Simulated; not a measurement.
# Rb2PtC2 (P-3m1): P_C, q = +1, part 3 of 3

Aim: the structure, spin and electronic states of P_C in Rb2PtC2 (P-3m1) with charge +1. The model is a cell of 40 host atoms with 1 C taken out and 1 P put in.

Plane-wave PAW DFT, PBEsol; relaxation and single points of a defect supercell at fixed charge in a uniform background.

So far. Step 3 (Levels and charges at this geometry): Under PBEsol at one point at (¼, ¼, ¼), the highest filled state is spread over 14 of 40 atoms, and the lowest empty one, 1.25 eV above it, is spread over 8 of 40 atoms.

**4. One more run at this charge**

Level of this step: plane-wave PAW DFT, PBEsol; relaxation of a defect supercell at fixed charge, one choice changed.

The first relaxation is repeated from undisplaced atoms, with a change in its input.

The input, qp1.try1/input.yaml:

```yaml
crystal:
  lattice:
    - [5.34116339, 3.0e-08, 0.0]
    - [-2.67058172, 4.62558317, 0.0]
    - [0.0, 0.0, 5.19680481]
  atoms:
    - { symbol: Rb, position: [0.33333333, 0.66666667, 0.27499644] }
    - { symbol: Rb, position: [0.66666667, 0.33333333, 0.72500356] }
    - { symbol: Pt, position: [0.0, 0.0, 0.0] }
    - { symbol: C, position: [0.0, 0.0, 0.62256141] }
    - { symbol: C, position: [0.0, 0.0, 0.37743859] }
  supercell: [2, 2, 2]
  defects: [{ substitution: { at: 39, symbol: P } }]
total_charge: 1
basis:
  ecutwfc: 420
  xc_grid: 2
hamiltonian:
  xc: pbesol
kpoints:
  mp_grid: { grid: [1, 1, 1], shift: [0.25, 0.25, 0.25] }
scf:
  occupations: { method: fermi_dirac, width: 0.01 }
  max_iter: 100
output:
  forces: true
  charged_corrections:
    epsilon: [3.53, 3.53, 15.04]
    static_epsilon: [6.22, 6.22, 25.74]
    defect_position: [0.5, 0.5, 0.688972]
relax:
  f_tol: 0.02
  max_steps: 40
  escape_saddle: false
```

On the command line:

```sh
> dft run input.yaml --threads 2 --pin off --max-ram 3768MiB --backend cpu --events-out ev --progress --plain --runs-dir out
```

Numbers of over 12 decimals in the logs are rounded to 6 here.

What it wrote:

```text
[...]
Crystal: 40 atoms, lattice volume = 1027.138 Å³
Basis set: ecut = 420 eV, 20021 PW (Γ), exchange–correlation on 144×144×144 points (8 copies of the dense FFT grid, shifted against one another)
Bands: 216, of which v1, the nominal top of the filled ones, is band 176 counted from 1 (175 counted from 0)
Symmetry: 1 space group operations
k-points: 1
[...]
SCF iter   1: F=—  HF=-154985.228845 eV  |F-HF|=—  |Δ(HF+E_count)|=         —  Δρ=8.31e-3  dr2=1.53e0  ethr=1.77e-3  ⟨swp⟩=7.0  Hψ=949  notcnv=0  defer=19
[...]
SCF iter   9: F=-154984.821240 eV  HF=-154984.821240 eV  |F-HF|=5.37e-7  |Δ(HF+E_count)|=   7.20e-6  Δρ=1.75e-5  dr2=5.21e-6  ethr=2.84e-9  ⟨swp⟩=3.0  Hψ=820  notcnv=0
SCF 1 converged in 9 iterations: F = -154984.821240 eV  dr2 = 5.21e-6
[...]
relax step   1: F+E_penalty+E_count = -154984.82124020 eV  Δ(F+E_penalty+E_count) = +0.000e0 eV  max|allowed force component| = 3.521e1 eV/Å  Δτ_max = 0.0000 Å  (9 SCF iters, dr2 threshold 1.00e-5 eV, accepted)
[... from here on, the SCF cycles and remarks between the steps are left out, and one step in 5 is shown ...]
relax step   2: F+E_penalty+E_count = -154988.79399480 eV  Δ(F+E_penalty+E_count) = -3.973e0 eV  max|allowed force component| = 1.161e1 eV/Å  Δτ_max = 0.1938 Å  (7 SCF iters, dr2 threshold 1.00e-4 eV, accepted)
relax step   5: F+E_penalty+E_count = -154989.55343905 eV  Δ(F+E_penalty+E_count) = -1.722e-3 eV  max|allowed force component| = 3.138e-1 eV/Å  Δτ_max = 0.0277 Å  (6 SCF iters, dr2 threshold 1.01e-5 eV, accepted)
relax step  10: F+E_penalty+E_count = -154989.55737365 eV  Δ(F+E_penalty+E_count) = -1.462e-3 eV  max|allowed force component| = 4.087e-1 eV/Å  Δτ_max = 0.0970 Å  (8 SCF iters, dr2 threshold 1.10e-5 eV, accepted)
relax step  15: F+E_penalty+E_count = -154989.66843423 eV  Δ(F+E_penalty+E_count) = -7.188e-3 eV  max|allowed force component| = 3.298e-2 eV/Å  Δτ_max = 0.0733 Å  (7 SCF iters, dr2 threshold 7.04e-6 eV, accepted)
relax step  20: F+E_penalty+E_count = -154989.67183229 eV  Δ(F+E_penalty+E_count) = -7.564e-4 eV  max|allowed force component| = 5.604e-2 eV/Å  Δτ_max = 0.0478 Å  (9 SCF iters, accepted)
relax step  25: F+E_penalty+E_count = -154989.67339446 eV  Δ(F+E_penalty+E_count) = -1.578e-4 eV  max|allowed force component| = 1.342e-1 eV/Å  Δτ_max = 0.0246 Å  (5 SCF iters, dr2 threshold 9.71e-6 eV, accepted)
relax step  29: F+E_penalty+E_count = -154989.67402177 eV  Δ(F+E_penalty+E_count) = -1.127e-4 eV  max|allowed force component| = 7.185e-3 eV/Å  Δτ_max = 0.0211 Å  (8 SCF iters, accepted)
NSCF: frozen V_eff on 1 k-points
[...]
SCF converged after 8 iterations
Free energy (F): -154989.674022 eV
[...]
Internal energy: -154989.674022 eV  (E = F + TS)
E sigma→0 (E₀):  -154989.674022 eV
Fermi energy:    6.612840 eV
[...]
--- Forces (eV/Å), atoms counted from 1 ---
  atom   1  Rb    -0.00034553     0.00007611    -0.00042361
  atom   2  Rb    -0.00029169     0.00024232     0.00027582
  atom   3  Pt     0.00097448    -0.00101926    -0.00095614
  atom   4  C      0.00028071     0.00014402    -0.00072973
  atom   5  C     -0.00036102    -0.00026504     0.00046101
  atom   6  Rb     0.00095370     0.00055812     0.00084698
  atom   7  Rb    -0.00072978    -0.00058497     0.00045227
  atom   8  Pt    -0.00018496     0.00080804     0.00128013
[...]
atom  37  Rb    -0.00045891     0.00005227    -0.00011507
  atom  38  Pt     0.00018455     0.00038650     0.00006000
  atom  39  C     -0.00179871     0.00043676    -0.00534653
  atom  40  P      0.00415495    -0.00077518     0.00718384
  max |Σ_I F_I| component: 4.58e-5 eV/Å
[...]
--- Band table (eV) ---
[...]
--- Relaxed structure (29 steps of the walk, 25 accepted, 0 SCFs on fresh bases) ---
  F+E_penalty+E_count = -154989.67402177 eV   max|allowed force component| = 7.185e-3 eV/Å
  atoms:
    - { symbol: Rb, position: [0.176492, 0.337988, 0.138776] }
    - { symbol: Rb, position: [0.324384, 0.149075, 0.360009] }
    - { symbol: Pt, position: [0.005077, 0.007752, -0.001502] }
    - { symbol: C, position: [-0.002503, -0.003522, 0.309669] }
    - { symbol: C, position: [0.003232, 0.004382, 0.186952] }
    - { symbol: Rb, position: [0.116163, 0.308261, 0.630165] }
    - { symbol: Rb, position: [0.332934, 0.162631, 0.868262] }
    - { symbol: Pt, position: [-0.005524, -0.009684, 0.498069] }
    - { symbol: C, position: [0.002007, 0.003270, 0.809648] }
    - { symbol: C, position: [-0.002528, -0.006734, 0.687038] }
    - { symbol: Rb, position: [0.161935, 0.831399, 0.135282] }
    - { symbol: Rb, position: [0.323079, 0.676185, 0.359113] }
    - { symbol: Pt, position: [0.005885, 0.497670, -0.000821] }
    - { symbol: C, position: [-0.003078, 0.500713, 0.310324] }
    - { symbol: C, position: [0.003655, 0.499052, 0.187638] }
    - { symbol: Rb, position: [0.172223, 0.836170, 0.635488] }
    - { symbol: Rb, position: [0.333303, 0.669545, 0.868849] }
    - { symbol: Pt, position: [-0.006484, 0.503813, 0.498722] }
    - { symbol: C, position: [0.002327, 0.499006, 0.810321] }
    - { symbol: C, position: [-0.002925, 0.504078, 0.687719] }
[...]
- { symbol: Pt, position: [0.497169, -0.001879, 0.002280] }
[...]
- { symbol: Pt, position: [0.504786, 0.002919, 0.502004] }
[...]
- { symbol: C, position: [0.502280, 0.001456, 0.690701] }
    - { symbol: Rb, position: [0.675816, 0.847517, 0.141514] }
    - { symbol: Rb, position: [0.829106, 0.664563, 0.358851] }
    - { symbol: Pt, position: [0.542907, 0.518920, 0.005913] }
    - { symbol: C, position: [0.486442, 0.494278, 0.303766] }
    - { symbol: C, position: [0.523769, 0.510660, 0.187210] }
    - { symbol: Rb, position: [0.671275, 0.843957, 0.638940] }
    - { symbol: Rb, position: [0.862461, 0.681150, 0.858254] }
    - { symbol: Pt, position: [0.463228, 0.483657, 0.482806] }
    - { symbol: C, position: [0.527451, 0.511957, 0.828477] }
    - { symbol: P, position: [0.459388, 0.481357, 0.687326] }
```

It took 8.8 min on 2 threads of Arm Neoverse V1, shared host; peak memory 1.4 GiB; 17 min of CPU time.

The change under test: symmetric start. Keys that steer the run, such as step limits, occupations and the start, can differ too, as the input shows.

Relaxation path (22 of 29):

| step | energy less that of the first step (eV) | largest force component (eV/Å) |
| --- | --- | --- |
| 1 | 0.0000 | 35.2143 |
| 2 | -3.9728 | 11.6097 |
| 4 | -4.7305 | 0.4013 |
| 5 | -4.7322 | 0.3138 |
| 6 | -4.7331 | 0.0483 |
| 8 | -4.7335 | 0.0154 |
| 9 | -4.7347 | 0.1470 |
| 10 | -4.7361 | 0.4087 |
| 12 | -4.8268 | 0.5757 |
| 13 | -4.8204 | 0.6941 |
| 14 | -4.8400 | 0.2198 |
| 16 | -4.8486 | 0.0327 |
| 17 | -4.8305 | 0.9939 |
| 18 | -4.8498 | 0.0175 |
| 20 | -4.8506 | 0.0560 |
| 21 | -4.8497 | 0.1738 |
| 22 | -4.8513 | 0.0247 |
| 24 | -4.8520 | 0.0986 |
| 25 | -4.8522 | 0.1342 |
| 26 | -4.8523 | 0.0851 |
| 28 | -4.8527 | 0.0083 |
| 29 | -4.8528 | 0.0072 |

Relaxation steps 13, 17, 19, 21 were tried and not accepted.

The atoms that moved most (Å):

| atom | dx | dy | dz | length |
| --- | --- | --- | --- | --- |
| Rb6 | -0.406 | -0.232 | -0.076 | 0.473 |
| Pt33 | 0.357 | 0.175 | 0.061 | 0.403 |
| Pt38 | -0.306 | -0.151 | -0.179 | 0.385 |
| P40 | -0.334 | -0.172 | -0.014 | 0.376 |
| C39 | 0.229 | 0.111 | 0.179 | 0.311 |
| Rb37 | 0.234 | 0.134 | -0.044 | 0.273 |
| C35 | 0.197 | 0.099 | -0.016 | 0.221 |
| Rb12 | -0.160 | 0.088 | -0.035 | 0.186 |

Final coordinates:

```xyz
40
Lattice="10.6823 0.0000 0.0000 -5.3412 9.2512 0.0000 0.0000 0.0000 10.3936" Properties=species:S:1:pos:R:3 pbc="T T T"
Rb    0.0801    3.1268    1.4424
Rb    2.6689    1.3791    3.7418
Pt    0.0128    0.0717   -0.0156
C    -0.0079   -0.0326    3.2186
C     0.0111    0.0405    1.9431
Rb   -0.4056    2.8518    6.5497
Rb    2.6879    1.5045    9.0244
Pt   -0.0073   -0.0896    5.1767
C     0.0040    0.0302    8.4152
C     0.0090   -0.0623    7.1408
Rb   -2.7108    7.6914    1.4061
Rb   -0.1604    6.2555    3.7325
Pt   -2.5953    4.6040   -0.0085
C    -2.7073    4.6322    3.2254
C    -2.6265    4.6168    1.9502
Rb   -2.6264    7.7355    6.6050
Rb   -0.0157    6.1941    9.0305
Pt   -2.7602    4.6609    5.1835
C    -2.6404    4.6164    8.4222
C    -2.7236    4.6633    7.1479
Rb    5.4841    3.0254    1.4826
Rb    8.0334    1.5509    3.7127
Pt    5.3210   -0.0174    0.0237
C     5.3669    0.0174    3.2589
C     5.3285   -0.0114    1.9824
Rb    5.4066    3.0390    6.6553
Rb    7.9846    1.5261    9.0858
Pt    5.3767    0.0270    5.2176
C     5.3394   -0.0032    8.4563
C     5.3577    0.0135    7.1789
Rb    2.6926    7.8405    1.4708
Rb    5.3072    6.1480    3.7298
Pt    3.0279    4.8006    0.0615
C     2.5563    4.5726    3.1572
C     2.8676    4.7242    1.9458
Rb    2.6631    7.8076    6.6409
Rb    5.5750    6.3014    8.9204
Pt    2.3651    4.4744    5.0181
C     2.9000    4.7362    8.6109
P     2.3363    4.4531    7.1438
```

With the change (symmetric start) the relaxation ends 0.000 eV below the first, level with it.

From the caveats of place-levels on the PBEsol run of this state at one point at (¼, ¼, ¼), each cut to its opening words:

- charge +1: how wide its charge is, is not read beside other atoms or cores, and a band state would take no correction
- charge +1: the far atoms show a dipole or second moment of the defect's charge, for which the correction takes or leaves out 0.056 eV: further moments aren't read, and [...]

The relaxation ends 121 meV an atom lower, with a largest force component of 0.0072 eV/Å.

**5. Results**

* charge: +1
* total moment: none, the run has no spin polarisation
* energy gained in the first finished relaxation of this state as set up: 3.60 eV, from the randomly displaced start
* largest displacement from the ideal sites: 0.47 Å
* neighbours of P40: C 1.60, Pt 2.13, Rb 3.23, Rb 3.40, Pt 3.40, Rb 3.42, Rb 3.47 Å
* correction by place-levels, image charge and alignment (PBEsol): 0.28 eV
* move of P40 off its site: 0.37 Å
* highest filled state at the first k-point: spread over 14 of 40 atoms
* lowest empty state at the first k-point: 1.25 eV above it, spread over 8 of 40 atoms

In words: At charge +1 the cell relaxes by 3.60 eV from its start (a figure that depends in part on that start) in its first finished relaxation; after the last one (PBEsol) atoms stand up to 0.47 Å from the ideal sites; at the first k-point the highest filled state is spread over 14 of 40 atoms and the lowest empty one lies 1.25 eV above it. place-levels (PBEsol) holds charge +1 at 0 μB, and puts (+1/0) at 0.65 eV above the valence top, with a gap of 1.07 eV. The energy fell by 3.604 eV from the randomly displaced start; against the sites as typed, Rb6 ends farthest off, by 0.47 Å, once the mean shift is taken out. With the change (symmetric start) the relaxation ends 0.000 eV below the first, level with it. Limits: one k-point off the zone centre stands for the whole zone; PBEsol makes the gap too small and tends to spread out bound carriers; spin–orbit coupling, which can matter with heavy atoms, is left out.

[Logs are printed without paths, hosts, clocks, repeated set-up lines and the standing remarks that a program may print on its own settings, such as how far it seeks lower states.]

[Hosts, paths, dates, database ids (printed as entryN), source tags and the programs' standing remarks are cut or masked in the printed files.]

[A defect's name tells the site on which it was built; relaxed atoms can leave that site.]

[For some hosts the program warned that the k-mesh of the response run may be too coarse for force constants and the static dielectric constant; such warnings are not shown here.]
